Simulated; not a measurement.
# Na_i (8-fold void) (−1) in a 54-atom cell of NaI (Fm-3m), part 2 of 2

One charge state (−1) of a self-interstitial in NaI (Fm-3m), run in a cell of 54 host atoms with 1 Na put in.

Plane-wave PAW DFT, PBEsol; relaxation and single points of a defect supercell at fixed charge in a uniform background.

So far: Set-up; Relaxation, PBEsol.

## (3) Single point on the relaxed structure

Level of this step: plane-wave PAW DFT, PBEsol; single point of a charged defect supercell on the structure relaxed with PBEsol; PAW set soft_1.

The relaxed structure is kept and the sampling changed to a 2×2×2 shifted mesh. This run also reports how far each state near the gap is spread.

The sampling is now a 2×2×2 shifted mesh.

qm1.point/input.yaml

```yaml
crystal:
  checkpoint: "../qm1.relax.run"
  host: checkpoint
total_charge: -1
basis:
  ecutwfc: 420
  xc_grid: 2
hamiltonian:
  xc: pbesol
  pseudopotentials: { kind: paw, paw: { folder: soft_1 }, xc_functional: pbe }
kpoints:
  mp_grid: { grid: [2, 2, 2], shift: [0.5, 0.5, 0.5] }
scf:
  occupations: { method: fermi_dirac, width: 0.01 }
  max_iter: 100
output:
  forces: true
  eigenvalues: true
  charged_corrections:
    epsilon: 3.48
    static_epsilon: 7.34
    defect_position: [0.75, 0.083333, 0.75]
  eigenstates: { localisation: true }
  populations: true
  band_densities: [{ bands: [v1, v1] }, { bands: [c1, c1] }]
  write_density: true
  write_potential: true
  volumetric_format: npy
  elf: true
checkpoint:
  read: "../qm1.relax.run"
  write: "../qm1.point.run"
  compress: false
  write_wavefunctions: false
  write_every: 100000
```

On the command line:

```
dft run input.yaml --threads 4 --pin off --max-ram 15073MiB --backend cpu --events-out ev --progress --plain --runs-dir out
```

Numbers of over 12 decimals in the logs are rounded to 6 here.

What it wrote:

```text
[...]
crystal.checkpoint: the structure is that of <dir>, a `relax` run, at its step 4: its result, under pbesol at a charge of -1 e; 55 atoms read, 0 with a starting moment; crystal.structure_sha256 for this input is
[...]
Crystal: 55 atoms, lattice volume = 1771.634 Å³
Basis set: ecut = 420 eV, 34621 PW (Γ), exchange–correlation on 192×192×192 points (8 copies of the dense FFT grid, shifted against one another)
Bands: 428, of which v1, the nominal top of the filled ones, is band 356 counted from 1 (355 counted from 0)
Symmetry: 1 space group operations
[...]
k-points: 4 of 8 (time reversal used)
[...]
Stability of the state it starts from, as read at its close in the unpolarized treatment: not read negative (Ritz values of 1 − χ₀K, real part plus size of imaginary part, from 1.0 to 1.2, by its mixing steps under no symmetry)
[...]
iter 1 solved again at ethr=6.25e-6 eV; its pass at ethr=3.10e-3 eV (dr2=4.45e-2 eV) is discarded
[...]
SCF iter   7: F=-242057.282683 eV  HF=-242057.282683 eV  |F-HF|=1.98e-8  |Δ(HF+E_count)|=   1.38e-7  Δρ=1.05e-6  dr2=3.50e-8  ethr=1.40e-11  ⟨swp⟩=23.0  Hψ=15173  notcnv=0
SCF 1 converged in 7 iterations: F = -242057.282683 eV  dr2 = 3.50e-8
[...]
SCF converged after 7 iterations
Free energy (F): -242057.282683 eV
[...]
Internal energy: -242057.282669 eV  (E = F + TS)
E sigma→0 (E₀):  -242057.282676 eV
Entropy (-TS):   -0.000014 eV (-0.000 meV/atom)
Fermi energy:    7.750119 eV
[...]
--- Forces (eV/Å), atoms counted from 1 ---
  atom   1  Na     0.00174565    -0.02633143     0.00083714
  atom   2  I      0.00000342    -0.00253759    -0.00048268
  [... 2 atoms left out ...]
  atom   5  Na     0.02645735    -0.02089053    -0.02000860
  [... 18 atoms left out ...]
  atom  24  I      0.05439071    -0.05276761    -0.05215902
  [... 4 atoms left out ...]
  atom  29  Na    -0.00646636     0.02177970    -0.00475620
  [... 7 atoms left out ...]
  atom  37  Na    -0.02026516    -0.01775107     0.02653019
  [... 2 atoms left out ...]
  atom  40  I     -0.04990962    -0.05100002     0.05259285
  atom  41  Na     0.01536025     0.01610033     0.01747839
  atom  42  I      0.05251907     0.05158078     0.05022226
  [... 4 atoms left out ...]
  atom  47  Na    -0.02072705     0.02536400    -0.01807563
  [... 6 atoms left out ...]
  atom  54  I     -0.05009884     0.05338895    -0.05198007
  atom  55  Na    -0.00350452    -0.00328151    -0.00358288
  max |Σ_I F_I| component: 4.80e-6 eV/Å
--- Charged-cell corrections in eV (Makov–Payne, q = -1.000 e, ε = 3.480 of the electrons, 7.340 with the ions) ---
[...]
E_corr1          = +0.493845  (monopole, q²α_M/2εL)
  F Makov-Payne    = n/a  (the rows are of the electrons' constant alone; dft place-levels tells what screens the charge)
[...]
--- Band table (eV) ---
[...]
[... further k-points left out ...]
--- Löwdin populations: 55 sites ---
  site symbol       q [e]
     0     Na      8.4327
     1      I     17.5782
  [... 2 atoms left out ...]
     4     Na      8.4610
  [... 18 atoms left out ...]
    23      I     17.5677
  [... 4 atoms left out ...]
    28     Na      8.4324
  [... 7 atoms left out ...]
    36     Na      8.4596
  [... 2 atoms left out ...]
    39      I     17.5679
    40     Na      8.4680
    41      I     17.5673
  [... 4 atoms left out ...]
    46     Na      8.4602
  [... 6 atoms left out ...]
    53      I     17.5679
    54     Na      8.5480
  spilling = 0.001753 (of n_electrons = 712.000000)
--- Band densities, each state counted as filled ---
  window                                       electrons  max residual (eV)  cut levels
  bands: [v1, v1]                               2.000000             3.1e-9           0
  bands: [c1, c1]                               2.000000             1.2e-4           0
```

Wall time 4 min (4 threads of Arm Neoverse V2, shared host); peak memory 11 GiB; 15 min of CPU time.

Under PBEsol at a 2×2×2 shifted mesh the largest force component on this structure is 0.05 eV/Å.

States next to the filling edge at the first k-point, on the run's own zero (eigenstates.tsv). The participation number counts the atoms that a state is spread over, of 55; bands count from 0.

| spin | band | energy (eV) | occupation | participation | largest share on | share |
| --- | --- | --- | --- | --- | --- | --- |
| both | 350 | 3.110 | 2.00 | 23.6 | I12 | 0.06 |
| both | 351 | 3.167 | 2.00 | 28.4 | I44 | 0.06 |
| both | 352 | 3.167 | 2.00 | 28.4 | I12 | 0.06 |
| both | 353 | 3.298 | 2.00 | 30.7 | I6 | 0.05 |
| both | 354 | 3.298 | 2.00 | 30.7 | I48 | 0.05 |
| both | 355 | 7.107 | 2.00 | 51.4 | Na41 | 0.03 |
| both | 356 | 8.036 | 0.00 | 27.5 | Na41 | 0.11 |
| both | 357 | 8.086 | 0.00 | 29.2 | Na41 | 0.10 |
| both | 358 | 8.105 | 0.00 | 21.4 | Na5 | 0.14 |
| both | 359 | 8.107 | 0.00 | 20.3 | Na37 | 0.16 |
| both | 360 | 8.258 | 0.00 | 48.8 | Na23 | 0.03 |

Under PBEsol at the first k-point of a 2×2×2 shifted mesh, the highest filled state is spread over 51 of 55 atoms, and the lowest empty one, 0.93 eV above it, is spread over 27 of 55 atoms.

Valence electrons by atom (Löwdin), nearest atoms first, with the excess over far atoms of the same element, which can also hold differences between inequivalent host sites (the log counts sites from 0):

| atom | distance from the centre (Å) | electrons | excess |
| --- | --- | --- | --- |
| Na55 | 0.01 | 8.548 | 0.124 |
| I24 | 2.90 | 17.568 | -0.008 |
| I42 | 2.91 | 17.567 | -0.009 |
| I54 | 2.91 | 17.568 | -0.008 |
| I40 | 2.92 | 17.568 | -0.008 |
| Na37 | 3.18 | 8.460 | 0.036 |
| Na47 | 3.19 | 8.460 | 0.036 |
| Na41 | 3.19 | 8.468 | 0.044 |

Smooth density of the highest filled band in the ac plane at fractional y = 0.083, through the centre, with atoms of Na within 0.45 Å of it.

Ten even steps from '0' (0.02 × 1e-2 Å⁻³) to '9' (1.27 × 1e-2 Å⁻³), each cell a mean:
```
00000000000111110000012333210000011111
11000000000111110000001244321000000111
11000001000011110012210134432001220001
11100001100001110002320013433100232000
01100000000000111000010011111110000000
01110000000000011110000012139412110000
11110000000000000111112234314512433211
21100000000000000001122345542112344432
21100000000000000000012234432111123433
21100000000000000000001123321000001222
21100011000000000001100012221001220011
11100001100000000001110001111001332000
01110000000000000000000000111000011000
00110000000000000000000000001110000000
11000000000000000000000000000011111111
11000000000000000000000000000000111111
10000000000000000000000000000000001111
00000000000000000000000000000000000000
00000011000000000001100000000000100000
00000001100000000000110000000000110000
00000000000000000000000000000000000000
00000000000000000000000000000000000000
00000000000000001111111111111111100000
00000000000011110001122222111001111100
```
Columns run along a (13.6 Å), rows up along c (13.6 Å). Atoms in or near the plane, at fractional coordinates: Na at (0.75, 0.75).

Smooth density of the lowest empty band in the ac plane at fractional y = 0.083, through the centre, with atoms of Na within 0.45 Å of it.

Ten steps, logarithmic in the rise over the least value, from '0' (0.01 × 1e-2 Å⁻³) to '9' (1.38 × 1e-2 Å⁻³), each cell a mean:
```
55543223455556665434567777776423456555
55544323445556666543567788877643456665
55444333344455566665556778877654455665
44333333333334444455554567776544444444
22211012333222222123455566555443455432
32111123344433210024567887689745666654
54321233455554321124678999978856777776
66542234455555442124678999998656788887
76654224455445554213567889999866678887
76654323455555554322456778888764467777
66654323344444444332345567777655555666
55543222223333333222223344555434565445
33321013333222111012333222222113566433
44320013454432100012344443210012456655
65431123455554321113445554432113456666
66543123455555543223445555543223455666
56554223445455554323445545554322345555
55554323445555555422345555555432344555
44444322344444444432334444444333334444
33332222222233333222222333333222333233
22211112333222110012333322222101333322
33221123445544321123455544321011344444
44332223455555543334566665542112345555
55433233455566654335666666654323455555
```
Columns run along a (13.6 Å), rows up along c (13.6 Å). Atoms in or near the plane, at fractional coordinates: Na at (0.75, 0.75).

Valence density in the ac plane at fractional y = 0.083, through the centre, with atoms of Na within 0.45 Å of it. It is the smooth field of the valence electrons, not physical close to the nuclei.

Values in units of 1e0 e/Å³, 13 rows by 16 columns, each cell a mean:
```
0.1 0.1 0.2 0.1 0.1 0.1 0.1 0.2 0.2 0.1 0.0 0.0 0.1 0.2 0.1 0.1
0.0 0.1 0.5 0.6 0.2 0.0 0.1 0.4 0.6 0.2 0.1 0.0 0.2 0.5 0.5 0.1
0.0 0.0 0.2 0.4 0.2 0.1 0.0 0.1 0.3 0.3 0.1 2.5 1.8 0.2 0.3 0.2
0.0 0.0 0.0 0.1 0.1 0.0 0.0 0.0 0.0 0.1 0.1 2.8 7.3 0.2 0.1 0.1
0.1 0.1 0.1 0.1 0.1 0.1 0.1 0.1 0.1 0.1 0.0 0.0 0.1 0.1 0.0 0.0
0.0 0.1 0.4 0.4 0.1 0.0 0.1 0.3 0.4 0.2 0.1 0.0 0.2 0.4 0.2 0.1
0.0 0.1 0.3 0.5 0.3 0.1 0.0 0.2 0.5 0.4 0.1 0.0 0.1 0.4 0.5 0.2
0.0 0.0 0.0 0.1 0.1 0.0 0.0 0.0 0.1 0.1 0.1 0.0 0.0 0.1 0.2 0.1
0.0 0.0 0.1 0.0 0.1 0.1 0.0 0.1 0.0 0.1 0.1 0.0 0.1 0.0 0.0 0.1
0.1 0.1 0.3 0.3 0.1 0.1 0.1 0.3 0.3 0.1 0.1 0.1 0.2 0.4 0.2 0.1
0.0 0.1 0.4 0.6 0.2 0.0 0.0 0.3 0.6 0.3 0.1 0.0 0.2 0.6 0.5 0.1
0.0 0.0 0.1 0.2 0.2 0.1 0.0 0.0 0.2 0.2 0.1 0.0 0.0 0.1 0.3 0.1
0.0 0.0 0.0 0.0 0.1 0.0 0.0 0.0 0.0 0.1 0.1 0.0 0.0 0.0 0.0 0.1
```
Columns run along a (13.6 Å), rows up along c (13.6 Å). Atoms in or near the plane, at fractional coordinates: Na at (0.75, 0.75).

From the caveats of place-levels on the PBEsol run of this state at a 2×2×2 shifted mesh, each cut to its opening words:

- charge −1: how wide its charge is, is not read beside other atoms or cores, and a band state would take no correction
- charge −1: a band-filling correction moves a carrier to the host's band edge, which changes its energy by -1.022 eV
- charge −1: its displacements don't fall off away from the defect: farther atoms stand 0.04 Å off the host's places

## (4) Results

* charge: −1
* total moment: none, the run has no spin polarisation
* energy gained in the first finished relaxation of this state as set up: 0.90 eV, from the start as set up
* largest displacement from the places given at the start: 0.42 Å
* neighbours of Na55: I 2.91, I 2.91, I 2.91, I 2.91, Na 3.18, Na 3.19, Na 3.19, Na 3.19 Å
* highest filled state at the first k-point: spread over 51 of 55 atoms
* lowest empty state at the first k-point: 0.93 eV above it, spread over 27 of 55 atoms

At charge −1 the cell relaxes by 0.90 eV from its start (a figure that depends in part on that start) in its first finished relaxation; after the last one (PBEsol) atoms stand up to 0.42 Å from the places given at the start; at the first k-point the highest filled state is spread over 51 of 55 atoms and the lowest empty one lies 0.93 eV above it. place-levels (PBEsol) holds charge −1 at 0 μB (lowest) and 2 μB (0.23 eV over the lowest), and puts (0/−1) at 3.61 eV (with band filling) (no change of the lowest state) above the valence top, with a gap of 3.59 eV. The energy fell by 0.903 eV from the randomly displaced start; against the sites as typed, Na5 ends farthest off, by 0.42 Å, once the mean shift is taken out. Against a neutral run at the same places, place-levels reads the difference in charge as wide (3.68 Å where it is widest against the cell, wide from 1.92 Å); the carrier so read can be that of either run. Under PBEsol at a 2×2×2 shifted mesh, the place-levels run that reads this state adds a band-filling term of -1.02 eV, which it does where it finds carriers beyond a band edge of the host. Limits: PBEsol makes the gap too small and tends to spread out bound carriers; spin–orbit coupling, which can matter with heavy atoms, is left out.

[Logs are printed without paths, hosts, clocks, repeated set-up lines and the standing remarks that a program may print on its own settings, such as how far it seeks lower states.]

[Hosts, paths, dates, database ids (printed as entryN), source tags and the programs' standing remarks are cut or masked in the printed files.]

[A defect's name tells the site on which it was built; relaxed atoms can leave that site.]

[For some hosts the program warned that the k-mesh of the response run may be too coarse for force constants and the static dielectric constant; such warnings are not shown here.]
